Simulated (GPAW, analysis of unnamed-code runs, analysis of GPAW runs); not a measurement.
# Co on the Ga site in GaAs: charge-transition level against experiment (GPAW)

How near does this set-up come to the measured charge-transition level? Subject: Co on the Ga site in GaAs. Set-up: PBE, plane waves 500 eV, 32-site cell, PBE lattice, k: the single point 1/4 1/4 1/4 then 2x2x2 shifted, no spin, dielectric constants 10.9 and 12.9 (handbook). The model is a cell of 32 host atoms with 1 Ga taken out and 1 Co put in. The level is the Fermi energy at which two charge states have equal formation energy, after a correction for the images of the charge.

What was measured. (0/-1) level above the valence-band top: 0.16 eV (quoted in “First-principles investigation of the assumptions underlying model-Hamiltonian approaches to ferromagnetism of 3d impurities in III-V semiconductors”, 2004, Priya Mahadevan and Alex Zunger, quoting earlier work (2003)). The runs below try to reproduce this.

Program: GPAW 26.7.0. Level of theory: GPAW plane-wave PAW DFT, PBE; relaxation of all atoms of a defect supercell. Results are calculated unless marked as measured.

Report form: the programs' logs are mostly left out.

## (1) The structure

The cell holds 32 atoms: 15 Ga, 1 Co and 16 As. Its edges and angles: a = 9.988 Å, b = 9.988 Å, c = 9.988 Å, α = 109.5°, β = 109.5°, γ = 109.5°. It derives from GaAs (space group F-43m). Nearest the centre at fractional (0.250, 0.500, 0.250): Co7 at 0.05 Å, As23 at 2.46 Å, As22 at 2.48 Å, As19 at 2.49 Å, As28 at 2.51 Å, Ga14 at 4.03 Å, Ga2 at 4.04 Å, Ga10 at 4.06 Å.

The host's primitive cell comes from a first run (GPAW plane-wave PAW DFT, PBE; relaxation of cell and atoms of a defect-free cell): vectors of 4.078, 4.078 and 4.078 Å. That is 23.97 Å³ an atom, 6.1 % over the diffraction cell's volume. The supercell is built on it.

## (2) Relaxation, charge 0

Every later number rests on the structure around the defect, so the atoms are relaxed at the host's lattice first.

run.py reads:

```python
import numpy as np
from ase.io import read, write
from ase.parallel import parprint, world
from gpaw import GPAW, PW
from ase.optimize import BFGS

atoms = read('POSCAR')
calc = GPAW(mode=PW(500),
            xc='PBE',
            kpts=[[0.25, 0.25, 0.25]],
            occupations={'name': 'fermi-dirac', 'width': 0.01},
            nbands=77,
            convergence={'density': 1e-05, 'forces': 0.001},
            maxiter=150,
            symmetry='off',
            txt='gpaw.txt')
atoms.calc = calc
opt = BFGS(atoms, trajectory='relax.traj', logfile='-')
done = opt.run(fmax=0.02, steps=80)
parprint('Converged:', done)
energy = atoms.get_potential_energy()
forces = atoms.get_forces()
parprint(f'Energy: {energy:.6f} eV, largest force {np.linalg.norm(forces, axis=1).max():.4f} eV/A')
calc.write('gs.gpw')
write('final.xyz', atoms)
for s in range(calc.get_number_of_spins()):
    parprint('Levels (eV), spin', s, calc.get_eigenvalues(kpt=0, spin=s)[-16:].round(3))
```

POSCAR reads:

```
Ga Co Ga As
 1.0000000000000000
    -5.7666910817914703    5.7666910817914712   -5.7666910817914774
     5.7666910817914729    5.7666910817914792    5.7666910817914951
     5.7666910817914765   -5.7666910817914800   -5.7666910817914951
 Ga  Co  Ga  As 
   6   1   9  16
Direct
 -0.0019713169851746 -0.0047710882377653  0.0008719952699732
  0.0048487028341244  0.2553161374001245  0.7547856159992407
 -0.0028566044281331  0.4971221751166614  0.5023017539492791
  0.0029075756659194  0.7549507190859427  0.2496948299874859
  0.2518814003267145  0.0024642294899157  0.7469058480675945
  0.2532399651795700  0.2514914483810979  0.5058252150522448
  0.2455893745404977  0.5011888161198876  0.2502861806504592
  0.2520958762356852  0.7537758700439051 -0.0019817693014735
  0.5030961841189263  0.0035725175095279  0.4983466576641065
  0.5022141582255107  0.2544378093389408  0.2556712536618735
  0.5058491801350837  0.5043688515926937  0.0040355847852423
  0.5058429258145684  0.7519137594361425  0.7537673415178499
  0.7461580666304005 -0.0018902211108993  0.2441882623280140
  0.7555547049526860  0.2544463948089108  0.0019148681485778
  0.7546988674304563  0.5007847057091780  0.7546849878364138
  0.7483630429017969  0.7480867734027372  0.5035290746619271
  0.0001560455114871  0.0050682899839947  0.7500364331015382
 -0.0058778622974057  0.2462893907098676  0.4955803520642103
  0.0024066744290174  0.5050771719347097  0.2496913122286954
  0.0027755729933293  0.7547249798772996 -0.0006658529579902
  0.2557159571152687  0.0042116898458758  0.5045932449791553
  0.2501339321027633  0.2531328730427907  0.2551744913889690
  0.2467252257651934  0.4971822424972727  0.0020521940619464
  0.2468426861832144  0.7492280049354203  0.7529133735747832
  0.4945996316158967 -0.0025924373087232  0.2449680062601675
  0.4992946120791613  0.2548313007638298  0.0004590322582170
  0.4981117542029764  0.4944828428861398  0.7495546736159733
  0.4983923507889553  0.7541725477486841  0.5020053461254301
  0.7533478315396075  0.0046870087386660 -0.0004067041129043
  0.7448458943881154  0.2502712913719020  0.7480014358404519
  0.7539136591662747  0.4978885976286386  0.5009700475224090
  0.7444207906111884  0.7461421354378541  0.2450396474852028
```

On the command line:

```sh
OMP_NUM_THREADS=1 mpirun -n 4 gpaw python run.py > stdout
```

It took 7.3 min on 4 MPI ranks of Arm Neoverse V2, shared host; peak memory 1.2 GiB.

The run converged, but on settings that a careful run would not use, so its numbers are not the defect's.

## (3) Single point, charge 0

The relaxed structure is kept, and the final numbers are taken at the final level and k-points.

This step: GPAW plane-wave PAW DFT, PBE; single point of a defect supercell.

run.py reads:

```python
import numpy as np
from ase.io import read, write
from ase.parallel import parprint, world
from gpaw import GPAW, PW

atoms = read('POSCAR')
calc = GPAW(mode=PW(500),
            xc='PBE',
            kpts={'size': (2, 2, 2), 'gamma': False},
            occupations={'name': 'fermi-dirac', 'width': 0.01},
            nbands=77,
            convergence={'density': 1e-05, 'bands': 74},
            maxiter=150,
            symmetry={'point_group': False},
            txt='gpaw.txt')
atoms.calc = calc
energy = atoms.get_potential_energy()
forces = atoms.get_forces()
parprint(f'Energy: {energy:.6f} eV, largest force {np.linalg.norm(forces, axis=1).max():.4f} eV/A')
calc.write('gs.gpw')
write('final.xyz', atoms)
for s in range(calc.get_number_of_spins()):
    parprint('Levels (eV), spin', s, calc.get_eigenvalues(kpt=0, spin=s)[-16:].round(3))
field = calc.get_electrostatic_potential()
if world.rank == 0:
    np.save('potential.npy', field)
field = calc.get_pseudo_density()
if world.rank == 0:
    np.save('density.npy', field)
```

POSCAR reads:

```
Ga Co Ga As
 1.0000000000000000
    -5.7666910817914703    5.7666910817914712   -5.7666910817914774
     5.7666910817914729    5.7666910817914792    5.7666910817914951
     5.7666910817914765   -5.7666910817914800   -5.7666910817914951
 Ga  Co  Ga  As 
   6   1   9  16
Direct
  0.0038100844467594  0.0066475730113310  0.0039638936221461
  0.0031272049680168  0.2540729162042849  0.7550492237651377
  0.0021734205668785  0.5010920984000944  0.4972656605543644
[... 2 atom lines left out ...]
  0.2507577984480439  0.2530447459909156  0.4986222305334115
  0.2501998363594979  0.5011303603768277  0.2505441291214716
[... 2 atom lines left out ...]
  0.4977216022656002  0.2529852075146677  0.2512271377904174
  0.4972054665895634  0.5012100204441841  0.0030172250868341
[... 2 atom lines left out ...]
  0.7546838443872401  0.2542851817795751  0.0034699613203113
[... 4 atom lines left out ...]
  0.0175280795461999  0.5015330367066440  0.2497597703035906
[... 2 atom lines left out ...]
  0.2514052347242458  0.2695203606289174  0.2521503899508830
  0.2494692241348718  0.5013971450854549  0.0178820823826701
[... 4 atom lines left out ...]
  0.4832620857391672  0.7330669477593603  0.4833008844188304
[... 3 atom lines left out ...]
  0.7502406377655259  0.7504836341355616  0.2508451665752520
```

It took 10 min on 4 MPI ranks; peak memory 2.2 GiB; 40 min of CPU time.

The run converged, but on settings that a careful run would not use, so its numbers are not the defect's.

## (4) Relaxation, charge −1

run.py reads:

```python
import numpy as np
from ase.io import read, write
from ase.parallel import parprint, world
from gpaw import GPAW, PW
from ase.optimize import BFGS

atoms = read('POSCAR')
calc = GPAW(mode=PW(500),
            xc='PBE',
            kpts=[[0.25, 0.25, 0.25]],
            charge=-1,
            occupations={'name': 'fermi-dirac', 'width': 0.01},
            nbands=77,
            convergence={'density': 1e-05, 'forces': 0.001},
            maxiter=150,
            symmetry='off',
            txt='gpaw.txt')
atoms.calc = calc
opt = BFGS(atoms, trajectory='relax.traj', logfile='-')
done = opt.run(fmax=0.02, steps=80)
parprint('Converged:', done)
energy = atoms.get_potential_energy()
forces = atoms.get_forces()
parprint(f'Energy: {energy:.6f} eV, largest force {np.linalg.norm(forces, axis=1).max():.4f} eV/A')
calc.write('gs.gpw')
write('final.xyz', atoms)
for s in range(calc.get_number_of_spins()):
    parprint('Levels (eV), spin', s, calc.get_eigenvalues(kpt=0, spin=s)[-16:].round(3))
```

POSCAR reads:

```
Ga Co Ga As
 1.0000000000000000
    -5.7666910817914703    5.7666910817914712   -5.7666910817914774
     5.7666910817914729    5.7666910817914792    5.7666910817914951
     5.7666910817914765   -5.7666910817914800   -5.7666910817914951
 Ga  Co  Ga  As 
   6   1   9  16
Direct
 -0.0019713169851746 -0.0047710882377653  0.0008719952699732
  0.0048487028341244  0.2553161374001245  0.7547856159992407
[... 1 atom line left out ...]
  0.0029075756659194  0.7549507190859427  0.2496948299874859
[... 2 atom lines left out ...]
  0.2455893745404977  0.5011888161198876  0.2502861806504592
[... 1 atom line left out ...]
  0.5030961841189263  0.0035725175095279  0.4983466576641065
  0.5022141582255107  0.2544378093389408  0.2556712536618735
  0.5058491801350837  0.5043688515926937  0.0040355847852423
[... 2 atom lines left out ...]
  0.7555547049526860  0.2544463948089108  0.0019148681485778
[... 1 atom line left out ...]
  0.7483630429017969  0.7480867734027372  0.5035290746619271
[... 2 atom lines left out ...]
  0.0024066744290174  0.5050771719347097  0.2496913122286954
[... 2 atom lines left out ...]
  0.2501339321027633  0.2531328730427907  0.2551744913889690
  0.2467252257651934  0.4971822424972727  0.0020521940619464
[... 4 atom lines left out ...]
  0.4983923507889553  0.7541725477486841  0.5020053461254301
[... 3 atom lines left out ...]
  0.7444207906111884  0.7461421354378541  0.2450396474852028
```

The job ended after 8.1 min (4 MPI ranks; peak memory 1.2 GiB; 32 min of CPU time).

The run converged, but on settings that a careful run would not use, so its numbers are not the defect's.

## (5) Single point, charge −1

This step: GPAW plane-wave PAW DFT, PBE; single point of a defect supercell.

run.py reads:

```python
import numpy as np
from ase.io import read, write
from ase.parallel import parprint, world
from gpaw import GPAW, PW

atoms = read('POSCAR')
calc = GPAW(mode=PW(500),
            xc='PBE',
            kpts={'size': (2, 2, 2), 'gamma': False},
            charge=-1,
            occupations={'name': 'fermi-dirac', 'width': 0.01},
            nbands=77,
            convergence={'density': 1e-05, 'bands': 74},
            maxiter=150,
            symmetry={'point_group': False},
            txt='gpaw.txt')
atoms.calc = calc
energy = atoms.get_potential_energy()
forces = atoms.get_forces()
parprint(f'Energy: {energy:.6f} eV, largest force {np.linalg.norm(forces, axis=1).max():.4f} eV/A')
calc.write('gs.gpw')
write('final.xyz', atoms)
for s in range(calc.get_number_of_spins()):
    parprint('Levels (eV), spin', s, calc.get_eigenvalues(kpt=0, spin=s)[-16:].round(3))
field = calc.get_electrostatic_potential()
if world.rank == 0:
    np.save('potential.npy', field)
field = calc.get_pseudo_density()
if world.rank == 0:
    np.save('density.npy', field)
```

POSCAR reads:

```
Ga Co Ga As
 1.0000000000000000
    -5.7666910817914703    5.7666910817914712   -5.7666910817914774
     5.7666910817914729    5.7666910817914792    5.7666910817914951
     5.7666910817914765   -5.7666910817914800   -5.7666910817914951
 Ga  Co  Ga  As 
   6   1   9  16
Direct
  0.0064177132908779  0.0072413346592908  0.0065761386316915
  0.0058185039781209  0.2567317087046170  0.7558890060477869
  0.0001998719861447  0.5011155121737967  0.4946692053623606
[... 2 atom lines left out ...]
  0.2507253214179163  0.2511541063077139  0.4959457251022926
  0.2501239184728293  0.5010877432162214  0.2505628131464128
[... 2 atom lines left out ...]
  0.4950885645695213  0.2511077313595489  0.2512002766324670
  0.4945501370803498  0.5011867263231544  0.0009616381251137
[... 2 atom lines left out ...]
  0.7553600909460880  0.2568654023582328  0.0060510099301454
[... 4 atom lines left out ...]
  0.0179877929177677  0.5015134552866584  0.2498990434133530
[... 2 atom lines left out ...]
  0.2511800666024263  0.2698056585539605  0.2519010164402157
  0.2497211042823253  0.5014240600004033  0.0185208672504137
[... 4 atom lines left out ...]
  0.4827591239957928  0.7327073169120365  0.4826901537675700
[... 3 atom lines left out ...]
  0.7489753991917031  0.7499476343817756  0.2508141132385188
```

Run time: 7.5 min. Hardware: 4 MPI ranks; peak memory 2.2 GiB; 30 min of CPU time.

The run converged, but on settings that a careful run would not use, so its numbers are not the defect's.

## (6) Charge-transition levels

Analysis of the runs above: levels from GPAW plane-wave PAW DFT, PBE energies with an image-charge correction aligned at atomic sites (own code after Kumagai and Oba).

The run converged, but on settings that a careful run would not use, so its numbers are not the defect's.

## (7) Outcome

This set-up is not sound: no spin polarisation for an open shell. For the record: (0/-1) level above the valence-band top: computed 0.47 eV, measured 0.16 eV; 0.31 eV above the measurement.

[Logs are printed without paths, hosts, clocks, repeated set-up lines and the standing remarks that a program may print on its own settings, such as how far it seeks lower states.]

[Hosts, paths, dates, database ids (printed as entryN), source tags and the programs' standing remarks are cut or masked in the printed files.]

[For some hosts the program warned that the k-mesh of the response run may be too coarse for force constants and the static dielectric constant; such warnings are not shown here.]
